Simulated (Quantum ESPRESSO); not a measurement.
# Ge (Fd-3m): phonons against volume, part 4 of 7

Which modes of Ge drive its thermal expansion?

Measurements to reproduce:
- volume expansion coefficient 16.2 1e-6/K, heat capacity C_P per formula unit 23.3 J/mol/K and bulk modulus 78 GPa near room temperature (given in “High-Throughput Prediction of Finite-Temperature Properties using the Quasi-Harmonic Approximation”, 2016, arXiv:1603.06924)

Quantum ESPRESSO 7.5; DFT PBEsol, scalar-relativistic, plane waves, GBRV ultrasoft pseudopotentials.

So far. Step 3 (Relaxation): After the last step pw.x solved the final cell once more on a basis chosen for it, which moves the energy without moving the atoms. Step 4 (Self-consistent run): On a basis chosen for the relaxed cell the pressure is 0 GPa, small enough for phonons.

### Step 5. Forces on a displaced cell, k-mesh 5×5×5

One atom (for the harmonic constants) or a pair of atoms (for the cubic ones) is moved by a few hundredths of an ångström; the forces on all atoms give a column of force constants. The threshold is tight because the forces are small.

System of this step: Ge. Symmetry: Cm, No. 8, monoclinic system. Conventional cell: a = 13.888 Å, b = 8.018 Å, c = 8.018 Å, α = 90.00°, β = 125.26°, γ = 90.00°. Nearest to Ge lie 4 Ge at 2.44 to 2.47 Å. Ge has 4 Ge at 2.46 Å nearest. Nearest to Ge lie 4 Ge at 2.46 Å. Nearest to Ge lie 4 Ge at 2.46 Å.

Input file disp-00001.in:

```
 &control
    calculation='scf',
    prefix='x',
    outdir='./tmp',
    pseudo_dir='./pseudo',
    tprnfor=.true.,
    disk_io='none',
 /
 &system
    ibrav=0,
    nat=16,
    ntyp=1,
    ecutwfc=45.0,
    ecutrho=270.0,
    occupations='smearing',
    smearing='mv',
    degauss=0.02,
 /
 &electrons
    conv_thr=1.0d-11,
    mixing_beta=0.7,
    electron_maxstep=100,
 /
ATOMIC_SPECIES
 Ge     72.6300  Ge.upf
CELL_PARAMETERS angstrom
     0.000000000    5.669587142    5.669587142
     5.669587142    0.000000000    5.669587142
     5.669587142    5.669587142    0.000000000
ATOMIC_POSITIONS crystal
 Ge     0.002494385   0.000000000   0.000000000
 Ge     0.500000000   0.000000000   0.000000000
 Ge     0.000000000   0.500000000   0.000000000
 Ge     0.500000000   0.500000000   0.000000000
 Ge     0.000000000   0.000000000   0.500000000
 Ge     0.500000000   0.000000000   0.500000000
 Ge     0.000000000   0.500000000   0.500000000
 Ge     0.500000000   0.500000000   0.500000000
 Ge     0.125000000   0.125000000   0.125000000
 Ge     0.625000000   0.125000000   0.125000000
 Ge     0.125000000   0.625000000   0.125000000
 Ge     0.625000000   0.625000000   0.125000000
 Ge     0.125000000   0.125000000   0.625000000
 Ge     0.625000000   0.125000000   0.625000000
 Ge     0.125000000   0.625000000   0.625000000
 Ge     0.625000000   0.625000000   0.625000000
K_POINTS automatic
 5 5 5 0 0 0
```

On the command line:

```console
> OMP_NUM_THREADS=1 mpirun -n 8 pw.x -nk 8 -in disp-00001.in > disp-00001.out
```

The log of the run:

```text
[banner, memory and clock lines left out]
Program PWSCF v.7.5

     Message from routine setup:
     using ibrav=0 with symmetry is DISCOURAGED, use correct ibrav instead

     G-vector sticks info

     bravais-lattice index     =            0
     lattice parameter (alat)  =      15.1518  a.u.
     unit-cell volume          =    2459.6930 (a.u.)^3
     number of atoms/cell      =           16
     number of atomic types    =            1
     number of electrons       =       224.00
     number of Kohn-Sham states=          134
     kinetic-energy cutoff     =      45.0000  Ry
     charge density cutoff     =     270.0000  Ry
     scf convergence threshold =      1.0E-11
     mixing beta               =       0.7000
     number of iterations used =            8  plain     mixing
     Exchange-correlation= SLA  PW   PSX  PSC
                           (   1   4  10   8   0   0   0)

     celldm(1)=  15.151837  celldm(2)=   0.000000  celldm(3)=   0.000000
     celldm(4)=   0.000000  celldm(5)=   0.000000  celldm(6)=   0.000000

     crystal axes: (cart. coord. in units of alat)
               a(1) = (   0.000000   0.707107   0.707107 )
               a(2) = (   0.707107   0.000000   0.707107 )
               a(3) = (   0.707107   0.707107   0.000000 )

     reciprocal axes: (cart. coord. in units 2 pi/alat)
               b(1) = ( -0.707107  0.707107  0.707107 )
               b(2) = (  0.707107 -0.707107  0.707107 )
               b(3) = (  0.707107  0.707107 -0.707107 )

     PseudoPot. # 1 for Ge read from file:
     ./pseudo/Ge.upf
     Pseudo is Ultrasoft + core correction, Zval = 14.0
     Using radial grid of  873 points,  6 beta functions with:
                l(1) =   0
                l(2) =   0
                l(3) =   1
                l(4) =   1
                l(5) =   2
                l(6) =   2
     Q(r) pseudized with  8 coefficients,  rinner =    1.400   1.400   1.400
                                                       1.400   1.400

     atomic species   valence    mass     pseudopotential
     Ge               14.00    72.63000     Ge( 1.00)

      2 Sym. Ops. (no inversion) found

   Cartesian axes

     site n.     atom                  positions (alat units)
         1        Ge     tau(   1) = (   0.0000000   0.0017638   0.0017638  )
         2        Ge     tau(   2) = (   0.0000000   0.3535534   0.3535534  )
         3        Ge     tau(   3) = (   0.3535534   0.0000000   0.3535534  )
         4        Ge     tau(   4) = (   0.3535534   0.3535534   0.7071068  )
         5        Ge     tau(   5) = (   0.3535534   0.3535534   0.0000000  )
         6        Ge     tau(   6) = (   0.3535534   0.7071068   0.3535534  )
         7        Ge     tau(   7) = (   0.7071068   0.3535534   0.3535534  )
         8        Ge     tau(   8) = (   0.7071068   0.7071068   0.7071068  )
         9        Ge     tau(   9) = (   0.1767767   0.1767767   0.1767767  )
        10        Ge     tau(  10) = (   0.1767767   0.5303301   0.5303301  )
        11        Ge     tau(  11) = (   0.5303301   0.1767767   0.5303301  )
        12        Ge     tau(  12) = (   0.5303301   0.5303301   0.8838835  )
        13        Ge     tau(  13) = (   0.5303301   0.5303301   0.1767767  )
        14        Ge     tau(  14) = (   0.5303301   0.8838835   0.5303301  )
        15        Ge     tau(  15) = (   0.8838835   0.5303301   0.5303301  )
        16        Ge     tau(  16) = (   0.8838835   0.8838835   0.8838835  )

     number of k points=    39  Marzari-Vanderbilt smearing, width (Ry)=  0.0200
                       cart. coord. in units 2pi/alat
        k(    1) = (   0.0000000   0.0000000   0.0000000), wk =   0.0160000
        k(    2) = (   0.1414214   0.1414214  -0.1414214), wk =   0.0640000
        k(    3) = (   0.2828427   0.2828427  -0.2828427), wk =   0.0640000
        k(    4) = (   0.2828427  -0.0000000   0.0000000), wk =   0.0320000
        k(    5) = (   0.4242641   0.1414214  -0.1414214), wk =   0.0640000
        k(    6) = (  -0.1414214  -0.4242641   0.4242641), wk =   0.0640000
        k(    7) = (   0.0000000  -0.2828427   0.2828427), wk =   0.0320000
        k(    8) = (   0.5656854  -0.0000000   0.0000000), wk =   0.0320000
        k(    9) = (   0.0000000  -0.5656854   0.5656854), wk =   0.0320000
        k(   10) = (  -0.1414214  -0.4242641   0.7071068), wk =   0.0640000
        k(   11) = (  -0.1414214   0.1414214   0.1414214), wk =   0.0320000
        k(   12) = (   0.1414214   0.1414214   0.1414214), wk =   0.0320000
        k(   13) = (  -0.2828427   0.2828427   0.2828427), wk =   0.0320000
        k(   14) = (   0.2828427   0.2828427   0.2828427), wk =   0.0320000
        k(   15) = (  -0.0000000   0.2828427   0.0000000), wk =   0.0640000
        k(   16) = (  -0.4242641   0.1414214   0.1414214), wk =   0.0320000
[...]
k(   32) = (  -0.0000000  -0.5656854  -0.5656854), wk =   0.0320000
        k(   33) = (  -0.5656854   0.0000000  -0.5656854), wk =   0.0640000
        k(   34) = (   0.5656854  -0.0000000  -0.5656854), wk =   0.0640000
        k(   35) = (   0.1414214  -0.4242641  -0.7071068), wk =   0.0640000
        k(   36) = (  -0.4242641  -0.1414214  -0.7071068), wk =   0.0640000
        k(   37) = (  -0.4242641   0.1414214   0.7071068), wk =   0.0640000
        k(   38) = (   0.7071068   0.4242641  -0.1414214), wk =   0.0640000
        k(   39) = (  -0.7071068   0.4242641   0.1414214), wk =   0.0640000

     Dense  grid:   184493 G-vectors     FFT dimensions: (  80,  80,  80)

     Smooth grid:   100373 G-vectors     FFT dimensions: (  72,  72,  72)

     Initial potential from superposition of free atoms

     starting charge     223.9871, renormalised to     224.0000
     Starting wfcs are  144 randomized atomic wfcs

     per-process dynamical memory:   299.5 Mb

     Self-consistent Calculation

     iteration #  1     ecut=    45.00 Ry     beta= 0.70
     Davidson diagonalization with overlap
     ethr =  1.00E-02,  avg # of iterations =  3.8

     Threshold (ethr) on eigenvalues was too large:
     Diagonalizing with lowered threshold

     Davidson diagonalization with overlap
     ethr =  1.10E-04,  avg # of iterations =  5.3

     total energy              =   -3411.03892514 Ry
     estimated scf accuracy    <       0.26143513 Ry

     iteration #  2     ecut=    45.00 Ry     beta= 0.70
     Davidson diagonalization with overlap
     ethr =  1.17E-04,  avg # of iterations =  1.5

     total energy              =   -3411.04690718 Ry
     estimated scf accuracy    <       0.01127855 Ry

[...]
-16.2898 -16.2897 -16.2658 -16.2652 -16.2639 -16.2637 -16.2635 -16.2629
   -16.2628 -16.2621 -16.2499 -16.2494 -16.2494 -16.2493 -16.2481 -16.2471
    -4.4963  -2.4246  -2.4134  -2.4133  -2.4028  -0.6452  -0.6271  -0.6259
    -0.6258  -0.6246  -0.6069   0.6423   0.6539   0.6539   0.6659   5.1793
     5.1852   5.1862   5.1863   5.1872   5.1931   6.8327   6.8468   6.8507
     6.8511   6.8542   6.8545   6.8586   6.8725   8.1780   8.2391   8.2505
     8.2621   8.3450   8.3503   8.3506   8.3563   8.9094   8.9158   8.9227
     8.9228   8.9297   8.9359  10.7683  10.7770  10.7861  11.9327  11.9380
    11.9516  11.9521  11.9525  11.9529  11.9667  11.9723

          k = 0.1414 0.1414-0.1414 ( 12522 PWs)   bands (ev):

[...]
11.7370  11.9709  11.9917  12.4293  12.4294  12.4304

          k = 0.2828 0.2828-0.2828 ( 12536 PWs)   bands (ev):

[...]
12.3514  12.3584  12.9000  13.6398  13.6402  13.6409

          k = 0.2828-0.0000 0.0000 ( 12531 PWs)   bands (ev):

[...]
11.9081  11.9180  12.2265  12.2384  12.2394  12.2508

          k = 0.4243 0.1414-0.1414 ( 12528 PWs)   bands (ev):

[...]
12.2936  12.4408  12.6521  13.2573  13.2657  13.2906

          k =-0.1414-0.4243 0.4243 ( 12548 PWs)   bands (ev):

[...]
12.6842  12.9359  12.9406  13.1726  13.2774  13.4323

          k = 0.0000-0.2828 0.2828 ( 12550 PWs)   bands (ev):

[...]
11.6056  12.4904  12.6405  12.6415  13.3120  13.3199

          k = 0.5657-0.0000 0.0000 ( 12547 PWs)   bands (ev):

[...]
12.8477  12.8580  12.8587  12.8683  13.1765  13.1766

          k = 0.0000-0.5657 0.5657 ( 12550 PWs)   bands (ev):

[...]
12.8016  12.8020  13.3110  13.3878  13.3880  13.5523

          k =-0.1414-0.4243 0.7071 ( 12532 PWs)   bands (ev):

[...]
12.8959  12.9727  12.9817  13.0305  13.3185  13.3207

          k =-0.1414 0.1414 0.1414 ( 12522 PWs)   bands (ev):

[...]
11.7320  11.9728  11.9846  12.4287  12.4418  12.4426

          k = 0.1414 0.1414 0.1414 ( 12522 PWs)   bands (ev):

[...]
11.7482  11.9777  11.9899  12.4169  12.4172  12.4301

          k =-0.2828 0.2828 0.2828 ( 12536 PWs)   bands (ev):

[...]
12.3516  12.3546  12.9017  13.6392  13.6503  13.6509

          k = 0.2828 0.2828 0.2828 ( 12536 PWs)   bands (ev):

[...]
12.3512  12.3645  12.8977  13.6290  13.6298  13.6411

          k =-0.0000 0.2828 0.0000 ( 12531 PWs)   bands (ev):

[...]
11.9132  11.9180  12.2264  12.2382  12.2389  12.2512

          k =-0.4243 0.1414 0.1414 ( 12528 PWs)   bands (ev):

[...]
12.2903  12.4407  12.6533  13.2645  13.2726  13.2968

          k = 0.1414 0.4243 0.1414 ( 12528 PWs)   bands (ev):

[...]
k =-0.1414-0.4243 0.1414 ( 12528 PWs)   bands (ev):

[...]
k = 0.1414-0.4243-0.1414 ( 12528 PWs)   bands (ev):

[...]
k =-0.1414 0.4243-0.1414 ( 12528 PWs)   bands (ev):

[...]
k = 0.4243 0.1414 0.1414 ( 12528 PWs)   bands (ev):

[...]
k = 0.1414-0.4243-0.4243 ( 12548 PWs)   bands (ev):

[...]
k =-0.4243-0.1414-0.4243 ( 12548 PWs)   bands (ev):

[...]
k = 0.4243 0.1414-0.4243 ( 12548 PWs)   bands (ev):

[...]
k =-0.4243 0.1414 0.4243 ( 12548 PWs)   bands (ev):

[...]
k = 0.4243-0.1414 0.4243 ( 12548 PWs)   bands (ev):

[...]
k =-0.1414-0.4243-0.4243 ( 12548 PWs)   bands (ev):

[...]
k =-0.0000-0.2828-0.2828 ( 12550 PWs)   bands (ev):

[...]
k =-0.2828 0.0000-0.2828 ( 12550 PWs)   bands (ev):

[...]
k = 0.2828-0.0000-0.2828 ( 12550 PWs)   bands (ev):

[...]
k =-0.0000 0.5657 0.0000 ( 12547 PWs)   bands (ev):

[...]
k =-0.0000-0.5657-0.5657 ( 12550 PWs)   bands (ev):

[...]
12.8021  12.8022  13.3102  13.3834  13.3935  13.5527

          k =-0.5657 0.0000-0.5657 ( 12550 PWs)   bands (ev):

[...]
12.7965  12.8046  13.3118  13.3850  13.3931  13.5458

          k = 0.5657-0.0000-0.5657 ( 12550 PWs)   bands (ev):

[...]
12.7995  12.8074  13.3089  13.3831  13.3906  13.5559

          k = 0.1414-0.4243-0.7071 ( 12532 PWs)   bands (ev):

[...]
12.8973  12.9779  12.9870  13.0235  13.3245  13.3298

          k =-0.4243-0.1414-0.7071 ( 12532 PWs)   bands (ev):

[...]
12.8958  12.9720  12.9817  13.0310  13.3160  13.3230

          k =-0.4243 0.1414 0.7071 ( 12532 PWs)   bands (ev):

[...]
12.8972  12.9772  12.9866  13.0242  13.3228  13.3313

          k = 0.7071 0.4243-0.1414 ( 12532 PWs)   bands (ev):

[...]
12.8966  12.9790  12.9805  13.0272  13.3197  13.3268

          k =-0.7071 0.4243 0.1414 ( 12532 PWs)   bands (ev):

[...]
-16.2780 -16.2680 -16.2644 -16.2620 -16.2609 -16.2579 -16.2558 -16.2554
   -16.2489 -16.2487 -16.2449 -16.2436 -16.2416 -16.2388 -16.2362 -16.2344
    -3.6978  -3.1372  -3.1347  -2.9201  -1.8822  -1.8789  -1.6002  -1.2466
     0.1551   0.5575   0.7605   0.7672   2.3279   2.4812   2.4962   3.8247
     3.8772   4.1204   4.1231   4.1859   5.1556   5.2895   5.3541   5.3605
     5.3895   5.8622   5.8684   5.9977   6.0373   6.7149   6.7218   7.0947
     9.8798  10.2352  10.4120  10.4205  10.4547  10.5810  10.5893  10.7050
    10.9302  11.3187  11.3292  11.5308  11.7380  12.2362  12.2449  12.5055
    12.8962  12.9759  12.9833  13.0278  13.3201  13.3267

     the Fermi energy is     8.2433 ev

!    total energy              =   -3411.04765060 Ry
     estimated scf accuracy    <          1.1E-12 Ry
     smearing contrib. (-TS)   =       0.00065926 Ry
     internal energy E=F+TS    =   -3411.04830986 Ry

     The total energy is F=E-TS. E is the sum of the following terms:
     one-electron contribution =   -2234.00716627 Ry
     hartree contribution      =    1321.86115095 Ry
     xc contribution           =    -922.18265943 Ry
     ewald contribution        =   -1576.71963511 Ry

     convergence has been achieved in  12 iterations

     Forces acting on atoms (cartesian axes, Ry/au):

     atom    1 type  1   force =    -0.00020563   -0.00621687   -0.00621687
     atom    2 type  1   force =     0.00000084    0.00050610    0.00050610
     atom    3 type  1   force =     0.00023428   -0.00033651    0.00026991
     atom    4 type  1   force =    -0.00023981    0.00026817   -0.00033138
     atom    5 type  1   force =     0.00023428    0.00026991   -0.00033651
     atom    6 type  1   force =    -0.00023981   -0.00033138    0.00026817
     atom    7 type  1   force =     0.00000090    0.00003181    0.00003181
     atom    8 type  1   force =     0.00000011    0.00011720    0.00011720
     atom    9 type  1   force =     0.00226312    0.00270509    0.00270509
     atom   10 type  1   force =    -0.00208624    0.00257509    0.00257509
     atom   11 type  1   force =     0.00001747    0.00045646    0.00047629
     atom   12 type  1   force =     0.00000038   -0.00021258   -0.00021289
     atom   13 type  1   force =     0.00001747    0.00047629    0.00045646
     atom   14 type  1   force =     0.00000038   -0.00021289   -0.00021258
     atom   15 type  1   force =    -0.00016365   -0.00004788   -0.00004788
     atom   16 type  1   force =     0.00016591   -0.00004800   -0.00004800

     Total force =     0.010832     Total SCF correction =     0.000008
     Message from routine punch:
     Nothing written, as per user request (disk_io='none')
```

Elapsed: 6.2 min, on 8 MPI ranks of Arm Neoverse V2, shared host.

Force by atom:

```
atom  x (eV/Å)  y (eV/Å)  z (eV/Å)   size
 Ge1    -0.005    -0.160    -0.160  0.226
 Ge2     0.000     0.013     0.013  0.018
 Ge3     0.006    -0.009     0.007  0.013
 Ge4    -0.006     0.007    -0.009  0.013
 Ge5     0.006     0.007    -0.009  0.013
 Ge6    -0.006    -0.009     0.007  0.013
 Ge7     0.000     0.001     0.001  0.001
 Ge8     0.000     0.003     0.003  0.004
 Ge9     0.058     0.070     0.070  0.114
Ge10    -0.054     0.066     0.066  0.108
Ge11     0.000     0.012     0.012  0.017
Ge12     0.000    -0.005    -0.005  0.008
Ge13     0.000     0.012     0.012  0.017
Ge14     0.000    -0.005    -0.005  0.008
Ge15    -0.004    -0.001    -0.001  0.005
Ge16     0.004    -0.001    -0.001  0.005
```

[end of part 4 of 7]

[Logs are printed without paths, hosts, clocks, repeated set-up lines and the standing remarks that a program may print on its own settings, such as how far it seeks lower states.]

[Hosts, paths, dates, database ids (printed as entryN), source tags and the programs' standing remarks are cut or masked in the printed files.]

[A step with changed settings may run another functional than the one named; its input shows which.]

[Pressures of single members of a volume series are the stress at the run's cutoff; with an incomplete basis they can lie off −dE/dV of the same runs, and they are not shown converged.]
